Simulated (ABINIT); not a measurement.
A series of runs on Al2O3 (R-3).

It takes space group R-3 (No. 148, trigonal). Conventional cell: a = 4.798 Å, b = 4.798 Å, c = 13.388 Å, α = 90.00°, β = 90.00°, γ = 120.00°. Nearest to Al lie 6 O at 1.91 Å. Nearest to Al lie 6 O at 1.92 Å. Nearest to Al lie 6 O at 1.83 to 1.99 Å. O has 4 Al at 1.83 to 1.99 Å nearest. Farther neighbours and most contacts between anions are not listed.

```cif
data_structure
_symmetry_space_group_name_H-M 'P 1'
_symmetry_Int_Tables_number 1
_cell_length_a 5.2524
_cell_length_b 5.2524
_cell_length_c 5.2524
_cell_angle_alpha 54.349
_cell_angle_beta 54.349
_cell_angle_gamma 54.349
_cell_volume 88.96
loop_
_atom_site_label
_atom_site_type_symbol
_atom_site_fract_x
_atom_site_fract_y
_atom_site_fract_z
_atom_site_occupancy
Al1 Al 0.00000 0.00000 0.00000 1
Al2 Al 0.50000 0.50000 0.50000 1
Al3 Al 0.69309 0.69309 0.69309 1
Al4 Al 0.30691 0.30691 0.30691 1
O5 O 0.39559 0.10852 0.71893 1
O6 O 0.89148 0.28107 0.60441 1
O7 O 0.28107 0.60441 0.89148 1
O8 O 0.71893 0.39559 0.10852 1
O9 O 0.10852 0.71893 0.39559 1
O10 O 0.60441 0.89148 0.28107 1
```

The cell is the Materials Project's (PBE, PBE+U or r2SCAN) relaxed one; the ions were relaxed with ABINIT. This is not the form that Al2O3 usually takes at ambient conditions.

The lowest empty G0W0 level at several points, above the valence top. One mesh (2×2×2), Godby-Needs plasmon pole, 142 bands in every cell; hydrostatic strain per length. The ions were relaxed in each strained cell. Program: ABINIT 10.8.3.

| run | strain (%) | valley at (0.500, 0.500, 0.000) (eV) | valley at (0.500, 0.000, 0.000) (eV) | valley at Γ (eV) |
| --- | --- | --- | --- | --- |
| -3 % | -3 | 12.513 | 12.378 | 9.651 |
| -2 % | -2 | 12.310 | 12.138 | 9.237 |
| +0 % | 0 | 11.808 | 11.645 | 8.432 |
| +1 % | 1 | 11.493 | 11.367 | 8.048 |
| +2 % | 2 | 11.203 | 11.012 | 7.672 |
| +3 % | 3 | 10.840 | 10.609 | 7.305 |

Question: Fit the last column against the strain by a parabola and predict the withheld run, -1 % (strain = -1). How good is the prediction?

A parabola y = a + b x + c x² by least squares on 6 rows; the slopes between neighbouring rows, -0.4140, -0.4025, -0.3840, -0.3760 and -0.3670 eV per %, show how far the series bends.

valley at Γ: 8.434 −0.3911 x +0.0050 x² eV, with an r.m.s. residual of 0.001 eV. It predicts 8.830 eV; the run gave 8.831 eV, a miss of +0.001 eV, 0 % of the range of the series. The prediction is good.

At zero strain the slopes are −279 ((0.500, 0.500, 0.000)), −290 ((0.500, 0.000, 0.000)) and −391 (Γ) meV per %, which makes volume deformation potentials of -9.3, -9.7 and -13.0 eV against the valence top.

Limits: not at the basis limit; coarse k mesh.

Measured cost of this study's runs, whether or not they are used above (ABINIT, LDA, Al2O3, 10 atoms, cutoff 36 Ha), on shared hosts:

| run | k-mesh | bands | screening cutoff | frequencies | hardware | runs | wall time |
| --- | --- | --- | --- | --- | --- | --- | --- |
| SCF | 6×6×6 | – | – | – | 8 MPI ranks of Arm Neoverse V2 | 7 | 46 to 59 s each |
| states at fixed density | 2×2×2 | 156 | – | – | 4 MPI ranks × 2 threads of Arm Neoverse V2 | 7 | 25 to 31 s each |
| screening | 2×2×2 | 142 | 4.2 Ha | plasmon pole | 8 MPI ranks of Arm Neoverse V2 | 1 | 18 s |
| G0W0 self-energy | 2×2×2 | 142 | 4.2 Ha | plasmon pole | 8 MPI ranks of Arm Neoverse V2 | 1 | 7.7 s |
| screening | 2×2×2 | 142 | 4.3 Ha | plasmon pole | 8 MPI ranks of Arm Neoverse V2 | 1 | 19 s |
| G0W0 self-energy | 2×2×2 | 142 | 4.3 Ha | plasmon pole | 8 MPI ranks of Arm Neoverse V2 | 1 | 7.8 s |
| screening | 2×2×2 | 142 | 4.1 Ha | plasmon pole | 8 MPI ranks of Arm Neoverse V2 | 1 | 21 s |
| G0W0 self-energy | 2×2×2 | 142 | 4.1 Ha | plasmon pole | 8 MPI ranks of Arm Neoverse V2 | 1 | 8.3 s |
| screening | 2×2×2 | 142 | 4.4 Ha | plasmon pole | 8 MPI ranks of Arm Neoverse V2 | 1 | 19 s |
| G0W0 self-energy | 2×2×2 | 142 | 4.4 Ha | plasmon pole | 8 MPI ranks of Arm Neoverse V2 | 1 | 8.1 s |
| screening | 2×2×2 | 142 | 4 Ha | plasmon pole | 8 MPI ranks of Arm Neoverse V2 | 2 | 21 s each |
| G0W0 self-energy | 2×2×2 | 142 | 4 Ha | plasmon pole | 8 MPI ranks of Arm Neoverse V2 | 2 | 8.2 to 8.3 s each |
| screening | 2×2×2 | 142 | 4.5 Ha | plasmon pole | 8 MPI ranks of Arm Neoverse V2 | 1 | 17 s |
| G0W0 self-energy | 2×2×2 | 142 | 4.5 Ha | plasmon pole | 8 MPI ranks of Arm Neoverse V2 | 1 | 7.6 s |

Each time is that of one step. Some steps read the files of earlier runs, which need not all be listed here.

[Paths, hosts, dates, memory and timing lines, banners, echoed tables and standing remarks are left out of the program output.]

[Logs are printed without paths, hosts, clocks, repeated set-up lines and the standing remarks that a program may print on its own settings, such as how far it seeks lower states.]

[Runs of the session that timed out or met a known fault of the program may be left out.]

[Hosts, paths, dates, database ids (printed as entryN), source tags and the programs' standing remarks are cut or masked in the printed files.]

[G0W0 gaps are taken among the corrected bands and points alone; a level outside them can change the order at an edge.]

[Where the unnamed code stands beside ABINIT at settings called matched, ABINIT's density can come from a denser mesh and the files from another edition; pairs whose starting gaps differed by over 0.03 eV were left out, so agreement reads better than it is.]
